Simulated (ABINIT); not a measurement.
# SnS2 (Berndtite-2T): G0W0 in ABINIT against the plane-wave cutoff, part 2 of 2

Wanted: the cheapest plane-wave cutoff that holds the gap of SnS2 (Berndtite-2T).

ABINIT 10.8.3; PBE and many-body steps on it, plane waves. Known limits of the many-body steps: not at the basis limit; exchange with frozen shells missing; no spin-orbit coupling; coarse k mesh.

So far. Step 5 (Empty states on the mesh, 3×3×2 mesh, 134 bands): On this mesh the gap is 1.891 eV. Step 6 (Screening, 3×3×2 mesh, 122 bands, screening to 163.3 eV): Local fields lower ε∞ by 14 %. On a Γ-centred mesh this coarse the value itself is usually too large, while a short band sum pulls it down.

The database entry behind the starting cell differs from later determinations by our own check (c about 0.5 % short), so it need not match the best structure at ambient conditions.

## 8. Screening, 3×3×2 mesh, 122 bands, screening to 163.3 eV

This step: RPA screening on PBE, plane waves, norm-conserving pseudopotentials.

run.abi

```
acell 3*1.0 Angstrom
rprim 
  3.639000000016 -0.000000000004 0.000000000000
  -1.819500000005 3.151466444388 0.000000000000
  0.000000000000 0.000000000000 5.868000000000
ntypat 2
znucl 50 16
natom 3
typat 1 2 2
xred 
  0.000000000000 0.000000000000 0.000000000000
  0.333333333333 0.666666666667 0.250000000000
  0.666666666667 0.333333333333 0.750000000000
pp_dirpath "pseudos"
pseudos "Sn.upf, S.upf"
ecut 26
ngkpt 3 3 2
nshiftk 1
shiftk 0 0 0
kptopt 1
chksymbreak 0
istwfk *1
occopt 1
irdwfk 1
optdriver 3
nband 122
ecuteps 6
inclvkb 2
awtr 1
symchi 1
indata_prefix "in"
outdata_prefix "out"
tmpdata_prefix "tmp"
```

On the command line:

```bash
OMP_NUM_THREADS=1 mpirun -n 8 abinit run.abi > log
```

Numbers of over 12 decimals in the logs are rounded to 6 here.

The program printed:

```text
.Version 10.8.3 of ABINIT. v10.8.2 released Aug 2026.

 Symmetries : space group P-3 m 1 (#164); Bravais hP (primitive hexag.)
[... echo of the input left out ...]
== DATASET  1 ==================================================================
-   mpi_nproc: 8, omp_nthreads: 1 (-1 if OMP is not activated)

--- !DatasetInfo
iteration_state: {dtset: 1, }
dimensions: {natom: 3, nkpt: 6, mband: 122, nsppol: 1, nspinor: 1, nspden: 1, mpw: 2910, }
cutoff_energies: {ecut:  26.0, pawecutdg:  -1.0, }
electrons: {nelect:   2.60000000E+01, charge:   0.00000000E+00, occopt:   1.00000000E+00, tsmear:   1.00000000E-02, }

 SCREENING: Calculation of the susceptibility and dielectric matrices

 Based on a program developped by R.W. Godby, V. Olevano, G. Onida, and L. Reining.
 Incorporated in ABINIT by V. Olevano, G.-M. Rignanese, and M. Torrent.
.Using double precision arithmetic ; gwpc =  8

[... cell and pseudopotentials left out ...]
--------------------------------------------------------------------------------

 ==== K-mesh for the wavefunctions ====
 Number of points in the irreducible wedge :     6
[... list of points left out ...]
 Together with 12 symmetry operations and time-reversal symmetry
 yields    18 points in the full Brillouin Zone.

 ==== Q-mesh for the screening function ====
 Number of points in the irreducible wedge :     6
[... list of points left out ...]
 Together with 12 symmetry operations and time-reversal symmetry
 yields    18 points in the full Brillouin Zone.

 setmesh: FFT mesh size selected  =    24x   24x   40
          total number of points  =        23040

 vcoul_init : cutoff-mode = AUXILIARY_FUNCTION
 q-points for optical limit:   1
     1)      0.000010    0.000020    0.000030

- screening: taking advantage of time-reversal symmetry
- Maximum band index for partially occupied states nbvw = 13
- Remaining bands to be divided among processors   nbcw = 109
- Number of bands treated by each node ~13

 Number of electrons calculated from density =   26.0000; Expected =   26.0000
 average of density, n =  0.057252
 r_s =    1.6096
 omega_plasma =   23.0808 [eV]

 calculating chi0 at frequencies [eV] :
  1    0.000000E+00    0.000000E+00
  2    0.000000E+00    2.308084E+01

--------------------------------------------------------------------------------
  q-point number  1        q = ( 0.000000, 0.000000, 0.000000) [r.l.u.]
--------------------------------------------------------------------------------
[... chi0 elements left out ...]
 For q-point:  0.000010 0.000020 0.000030
  dielectric constant =  11.0081
  dielectric constant without local fields =  12.8245

  Average fulfillment of the sum rule on Im[epsilon] for q-point    1 :     80.22  [%]
[... wings left out ...]
  q-point number  2        q = ( 0.333333, 0.000000, 0.000000) [r.l.u.]
--------------------------------------------------------------------------------
[... chi0 elements left out ...]
  Average fulfillment of the sum rule on Im[epsilon] for q-point    2 :     87.62  [%]

 [... 4 further q-points ...]
```

The job ended after 18 s (8 MPI ranks of Intel Xeon Platinum 8488C (Sapphire Rapids), shared host; peak memory 1.1 GiB).

This step gave:

| Item | Value |
| --- | --- |
| ε∞ with local fields, on this mesh, along the program's q direction | 11.01 |
| the same without local fields | 12.82 |
| plasma frequency | 23.08 eV |
| plane waves in the screening matrix | 313 |

## 9. 26 Ha

The self-energy is evaluated for the states that the input lists, and the levels follow from it, in one-shot runs by the linearised quasiparticle equation.

This step: G0W0 on PBE, plane waves, norm-conserving pseudopotentials.

run.abi, as its differences from that of step 8:

```diff
@@ -24,8 +24,17 @@
 irdwfk 1
-optdriver 3
+optdriver 4
 nband 122
+gwcalctyp 0
+ecutsigx 26
+symsigma 1
+nkptgw 2
+kptgw 
+  0.0000000000 0.0000000000 0.0000000000
+  0.3333333333 0.0000000000 0.5000000000
+bdgw 
+  11 15
+  12 15
 ecuteps 6
-inclvkb 2
-awtr 1
-symchi 1
+irdscr 1
+ppmodel 1
 indata_prefix "in"
```

The program printed:

```text
.Version 10.8.3 of ABINIT. v10.8.2 released Aug 2026.

 Symmetries : space group P-3 m 1 (#164); Bravais hP (primitive hexag.)
[... echo of the input left out ...]
== DATASET  1 ==================================================================
-   mpi_nproc: 8, omp_nthreads: 1 (-1 if OMP is not activated)

--- !DatasetInfo
iteration_state: {dtset: 1, }
dimensions: {natom: 3, nkpt: 6, mband: 122, nsppol: 1, nspinor: 1, nspden: 1, mpw: 2910, }
cutoff_energies: {ecut:  26.0, pawecutdg:  -1.0, }
electrons: {nelect:   2.60000000E+01, charge:   0.00000000E+00, occopt:   1.00000000E+00, tsmear:   1.00000000E-02, }

 SIGMA: Calculation of the GW corrections

 Based on a program developped by R.W. Godby, V. Olevano, G. Onida, and L. Reining.
 Incorporated in ABINIT by V. Olevano, G.-M. Rignanese, and M. Torrent.
.Using double precision arithmetic ; gwpc =  8

[... cell and pseudopotentials left out ...]
--------------------------------------------------------------------------------

 ==== K-mesh for the wavefunctions ====
 Number of points in the irreducible wedge :     6
[... list of points left out ...]
 Together with 12 symmetry operations and time-reversal symmetry
 yields    18 points in the full Brillouin Zone.

 ==== Q-mesh for screening function ====
 Number of points in the irreducible wedge :     6
[... list of points left out ...]
 Together with 12 symmetry operations and time-reversal symmetry
 yields    18 points in the full Brillouin Zone.

 vcoul_init : cutoff-mode = AUXILIARY_FUNCTION
 q-points for optical limit:   1
     1)      0.000010    0.000020    0.000030
 setmesh: FFT mesh size selected  =    27x   27x   54
          total number of points  =        39366

 Number of electrons calculated from density =   26.0000; Expected =   26.0000
[...]
number of omega for Sigma on real axis              0
 max omega for Sigma on real axis  [eV]           0.00
 zcut for avoiding poles [eV]                     0.10

 EPSILON^-1 parameters (SCR file):
 dimension of the eps^-1 matrix on file            313
 dimension of the eps^-1 matrix used               313
 number of plane-waves for wavefunctions          2863
 number of bands                                   122
 number of q-points in IBZ                           6
 number of frequencies                               2
 number of real frequencies                          1
 number of imag frequencies                          1

 matrix elements of self-energy operator (all in [eV])

 Perturbative Calculation

--- !SelfEnergy_ee
iteration_state: {dtset: 1, }
kpoint     : [   0.000,    0.000,    0.000, ]
spin       : 1
KS_gap     :    1.949
QP_gap     :    2.700
Delta_QP_KS:    0.751
data: !SigmaeeData |
     Band     E0 <VxcDFT>   SigX SigC(E0)      Z dSigC/dE  Sig(E)    E-E0       E
       11   3.382 -13.526 -16.000   2.137   0.768  -0.302 -13.785  -0.259   3.123
       12   3.382 -13.526 -16.000   2.137   0.768  -0.302 -13.785  -0.259   3.123
       13   3.774 -13.459 -16.122   2.092   0.769  -0.300 -13.898  -0.439   3.335
[...]
--- !SelfEnergy_ee
iteration_state: {dtset: 1, }
kpoint     : [   0.333,    0.000,    0.500, ]
spin       : 1
KS_gap     :    2.433
QP_gap     :    3.050
Delta_QP_KS:    0.617
data: !SigmaeeData |
     Band     E0 <VxcDFT>   SigX SigC(E0)      Z dSigC/dE  Sig(E)    E-E0       E
[...]
14   5.661 -12.436  -8.737  -3.317   0.792  -0.263 -12.133   0.303   5.964
       15   8.755 -10.740  -6.266  -4.159   0.800  -0.249 -10.488   0.252   9.007

== END DATASET(S) ==============================================================
================================================================================

 -outvars: echo values of variables after computation  --------
           etotal      0.0000000000E+00
            nband         122
             nkpt           6
          spgroup         164
 [... the other variables as echoed above ...]

 Calculation completed.
```

Run time: 14 s. Hardware: 8 MPI ranks; peak memory 1.2 GiB.

Numbers from this step:

```yaml
g0w0_gap_on_the_points_computed: 2.629 eV
starting_gap_on_the_mesh: 1.887 eV
k_of_the_valence_top: 0, 0, 0
k_of_the_conduction_bottom: 0.3333, 0, 0.5
z_at_the_valence_top: 0.769
z_at_the_conduction_bottom: 0.792
least_direct_g0w0_gap_on_the_computed_points: 2.7 eV
```

The gap on the mesh goes from 1.89 eV to 2.63 eV, a correction of +0.74 eV.

## 10. Screening, 3×3×2 mesh, 122 bands, screening to 163.3 eV

This step: RPA screening on PBE, plane waves, norm-conserving pseudopotentials.

run.abi, as its differences from that of step 9:

```diff
@@ -15,3 +15,3 @@
 pseudos "Sn.upf, S.upf"
-ecut 26
+ecut 32
 ngkpt 3 3 2
@@ -24,17 +24,8 @@
 irdwfk 1
-optdriver 4
+optdriver 3
 nband 122
-gwcalctyp 0
-ecutsigx 26
-symsigma 1
-nkptgw 2
-kptgw 
-  0.0000000000 0.0000000000 0.0000000000
-  0.3333333333 0.0000000000 0.5000000000
-bdgw 
-  11 15
-  12 15
 ecuteps 6
-irdscr 1
-ppmodel 1
+inclvkb 2
+awtr 1
+symchi 1
 indata_prefix "in"
```

The program printed:

```text
.Version 10.8.3 of ABINIT. v10.8.2 released Aug 2026.

 Symmetries : space group P-3 m 1 (#164); Bravais hP (primitive hexag.)
[... echo of the input left out ...]
== DATASET  1 ==================================================================
-   mpi_nproc: 8, omp_nthreads: 1 (-1 if OMP is not activated)

--- !DatasetInfo
iteration_state: {dtset: 1, }
dimensions: {natom: 3, nkpt: 6, mband: 122, nsppol: 1, nspinor: 1, nspden: 1, mpw: 3959, }
cutoff_energies: {ecut:  32.0, pawecutdg:  -1.0, }
[...]
--------------------------------------------------------------------------------
[... chi0 elements left out ...]
 For q-point:  0.000010 0.000020 0.000030
  dielectric constant =  10.9883
  dielectric constant without local fields =  12.8020

  Average fulfillment of the sum rule on Im[epsilon] for q-point    1 :     80.17  [%]
[... wings left out ...]
  q-point number  2        q = ( 0.333333, 0.000000, 0.000000) [r.l.u.]
--------------------------------------------------------------------------------
[... chi0 elements left out ...]
  Average fulfillment of the sum rule on Im[epsilon] for q-point    2 :     87.55  [%]

 [... 4 further q-points ...]
```

The job ended after 19 s (8 MPI ranks; peak memory 1.3 GiB).

Numbers from this step:

```yaml
eps_infinity_with_local_fields_on_this_mesh_along_the_program_s_q_direction: 10.99
the_same_without_local_fields: 12.80
plasma_frequency: 23.08 eV
plane_waves_in_the_screening_matrix: 313
```

## 11. 32 Ha

This step: G0W0 on PBE, plane waves, norm-conserving pseudopotentials.

run.abi, as its differences from that of step 10:

```diff
@@ -24,8 +24,17 @@
 irdwfk 1
-optdriver 3
+optdriver 4
 nband 122
+gwcalctyp 0
+ecutsigx 32
+symsigma 1
+nkptgw 2
+kptgw 
+  0.0000000000 0.0000000000 0.0000000000
+  0.3333333333 0.0000000000 0.5000000000
+bdgw 
+  11 15
+  12 15
 ecuteps 6
-inclvkb 2
-awtr 1
-symchi 1
+irdscr 1
+ppmodel 1
 indata_prefix "in"
```

The program printed:

```text
.Version 10.8.3 of ABINIT. v10.8.2 released Aug 2026.

 Symmetries : space group P-3 m 1 (#164); Bravais hP (primitive hexag.)
[... echo of the input left out ...]
== DATASET  1 ==================================================================
-   mpi_nproc: 8, omp_nthreads: 1 (-1 if OMP is not activated)

--- !DatasetInfo
iteration_state: {dtset: 1, }
dimensions: {natom: 3, nkpt: 6, mband: 122, nsppol: 1, nspinor: 1, nspden: 1, mpw: 3959, }
cutoff_energies: {ecut:  32.0, pawecutdg:  -1.0, }
[...]
Band     E0 <VxcDFT>   SigX SigC(E0)      Z dSigC/dE  Sig(E)    E-E0       E
[...]
14   5.663 -12.432  -8.731  -3.318   0.792  -0.263 -12.129   0.303   5.965
       15   8.753 -10.737  -6.262  -4.159   0.801  -0.249 -10.484   0.253   9.005

== END DATASET(S) ==============================================================
================================================================================

 -outvars: echo values of variables after computation  --------
           etotal      0.0000000000E+00
            nband         122
             nkpt           6
          spgroup         164
 [... the other variables as echoed above ...]

 Calculation completed.
```

The job ended after 12 s (8 MPI ranks; peak memory 1.3 GiB; 90 s of CPU time).

Numbers from this step:

```
G0W0 gap on the points computed              : 2.633 eV
starting gap on the mesh                     : 1.890 eV
k of the valence top                         : 0, 0, 0
k of the conduction bottom                   : 0.3333, 0, 0.5
least direct G0W0 gap on the computed points : 2.705 eV
```

Against the run before, the gap moves by +0.004 eV.

## 12. Screening, 3×3×2 mesh, 122 bands, screening to 163.3 eV

This step: RPA screening on PBE, plane waves, norm-conserving pseudopotentials.

run.abi, as its differences from that of step 11:

```diff
@@ -15,3 +15,3 @@
 pseudos "Sn.upf, S.upf"
-ecut 32
+ecut 40
 ngkpt 3 3 2
@@ -24,17 +24,8 @@
 irdwfk 1
-optdriver 4
+optdriver 3
 nband 122
-gwcalctyp 0
-ecutsigx 32
-symsigma 1
-nkptgw 2
-kptgw 
-  0.0000000000 0.0000000000 0.0000000000
-  0.3333333333 0.0000000000 0.5000000000
-bdgw 
-  11 15
-  12 15
 ecuteps 6
-irdscr 1
-ppmodel 1
+inclvkb 2
+awtr 1
+symchi 1
 indata_prefix "in"
```

The program printed:

```text
.Version 10.8.3 of ABINIT. v10.8.2 released Aug 2026.

 Symmetries : space group P-3 m 1 (#164); Bravais hP (primitive hexag.)
[... echo of the input left out ...]
== DATASET  1 ==================================================================
-   mpi_nproc: 8, omp_nthreads: 1 (-1 if OMP is not activated)

--- !DatasetInfo
iteration_state: {dtset: 1, }
dimensions: {natom: 3, nkpt: 6, mband: 122, nsppol: 1, nspinor: 1, nspden: 1, mpw: 5494, }
cutoff_energies: {ecut:  40.0, pawecutdg:  -1.0, }
[...]
--------------------------------------------------------------------------------
[... chi0 elements left out ...]
 For q-point:  0.000010 0.000020 0.000030
  dielectric constant =  10.9879
  dielectric constant without local fields =  12.8016

  Average fulfillment of the sum rule on Im[epsilon] for q-point    1 :     80.17  [%]
[... wings left out ...]
  q-point number  2        q = ( 0.333333, 0.000000, 0.000000) [r.l.u.]
--------------------------------------------------------------------------------
[... chi0 elements left out ...]
  Average fulfillment of the sum rule on Im[epsilon] for q-point    2 :     87.55  [%]

 [... 4 further q-points ...]
```

The job ended after 17 s (8 MPI ranks; peak memory 1.4 GiB; 2.3 min of CPU time).

This step gave:

| Quantity | Value |
| --- | --- |
| ε∞ with local fields, on this mesh, along the program's q direction | 10.99 |
| the same without local fields | 12.80 |
| plasma frequency | 23.08 eV |
| plane waves in the screening matrix | 313 |

## 13. 40 Ha

This step: G0W0 on PBE, plane waves, norm-conserving pseudopotentials.

run.abi, as its differences from that of step 12:

```diff
@@ -24,8 +24,17 @@
 irdwfk 1
-optdriver 3
+optdriver 4
 nband 122
+gwcalctyp 0
+ecutsigx 40
+symsigma 1
+nkptgw 2
+kptgw 
+  0.0000000000 0.0000000000 0.0000000000
+  0.3333333333 0.0000000000 0.5000000000
+bdgw 
+  11 15
+  12 15
 ecuteps 6
-inclvkb 2
-awtr 1
-symchi 1
+irdscr 1
+ppmodel 1
 indata_prefix "in"
```

The program printed:

```text
.Version 10.8.3 of ABINIT. v10.8.2 released Aug 2026.

 Symmetries : space group P-3 m 1 (#164); Bravais hP (primitive hexag.)
[... echo of the input left out ...]
== DATASET  1 ==================================================================
-   mpi_nproc: 8, omp_nthreads: 1 (-1 if OMP is not activated)

--- !DatasetInfo
iteration_state: {dtset: 1, }
dimensions: {natom: 3, nkpt: 6, mband: 122, nsppol: 1, nspinor: 1, nspden: 1, mpw: 5494, }
cutoff_energies: {ecut:  40.0, pawecutdg:  -1.0, }
[...]
Band     E0 <VxcDFT>   SigX SigC(E0)      Z dSigC/dE  Sig(E)    E-E0       E
[...]
14   5.663 -12.432  -8.732  -3.318   0.792  -0.263 -12.130   0.302   5.965
       15   8.753 -10.737  -6.263  -4.159   0.801  -0.248 -10.484   0.252   9.005

== END DATASET(S) ==============================================================
================================================================================

 -outvars: echo values of variables after computation  --------
           etotal      0.0000000000E+00
            nband         122
             nkpt           6
          spgroup         164
 [... the other variables as echoed above ...]

 Calculation completed.
```

Elapsed: 16 s, on 8 MPI ranks; peak memory 1.3 GiB.

This step gave:

* G0W0 gap on the points computed: 2.633 eV
* starting gap on the mesh: 1.891 eV
* k of the valence top: 0, 0, 0
* k of the conduction bottom: 0.3333, 0, 0.5
* least direct G0W0 gap on the computed points: 2.704 eV

Against the run before, the gap moves by +0.000 eV.

## 14. The runs together

Times are wall times on 8 MPI ranks of Intel Xeon Platinum 8488C (Sapphire Rapids), shared host, good to a factor of about two. A run's time includes the screening step that it read.

```csv
run,mesh,bands,screening cutoff (eV),DFT gap (eV),gap on the mesh (eV),direct (eV),ε∞ used,time
19 Ha,3×3×2,122,163.3,1.848,2.559,2.624,11.29,22 s
26 Ha,3×3×2,122,163.3,1.887,2.629,2.700,11.01,32 s
32 Ha,3×3×2,122,163.3,1.890,2.633,2.705,10.99,30 s
40 Ha,3×3×2,122,163.3,1.891,2.633,2.704,10.99,33 s
```

## 15. What came out

- 19 Ha: 2.559 eV
- 26 Ha: 2.629 eV
- 32 Ha: 2.633 eV
- 40 Ha: 2.633 eV
- known limits: not at the basis limit; exchange with frozen shells missing; no spin-orbit coupling; coarse k mesh

The setting moved: plane-wave cutoff. From 19 Ha to 40 Ha the gap moves by +0.07 eV. It holds to 0.03 eV from 26 Ha on. Bands and screening cutoff are coupled, so a series along one setting does not show full convergence. Bands and cutoff are finite, so the gap is not at the basis limit. The miss can reach some tenths of an eV and take either sign; the mesh is an error of its own. In the G0W0 runs levels were corrected at 2 k points alone, so a gap called «on the mesh» is the least over those, and an edge elsewhere would be missed. The 3×3×2 mesh is coarse for this cell, which bears on the long-range parts of exchange and screening. The norm-conserving file of at least one element keeps a d shell over frozen s and p shells of the same row. Exchange with those shells is missing from the self-energy, an error of 0.3 to 0.9 eV in cases checked, whose sign depends on which edge lies on those atoms. The many-body steps are scalar-relativistic: spin-orbit coupling is not in them.

[Paths, hosts, dates, memory and timing lines, banners, echoed tables and standing remarks are left out of the program output.]

[Logs are printed without paths, hosts, clocks, repeated set-up lines and the standing remarks that a program may print on its own settings, such as how far it seeks lower states.]

[Runs of the session that timed out or met a known fault of the program may be left out.]

[Hosts, paths, dates, database ids (printed as entryN), source tags and the programs' standing remarks are cut or masked in the printed files.]

[G0W0 gaps are taken among the corrected bands and points alone; a level outside them can change the order at an edge.]

[Where the unnamed code stands beside ABINIT at settings called matched, ABINIT's density can come from a denser mesh and the files from another edition; pairs whose starting gaps differed by over 0.03 eV were left out, so agreement reads better than it is.]
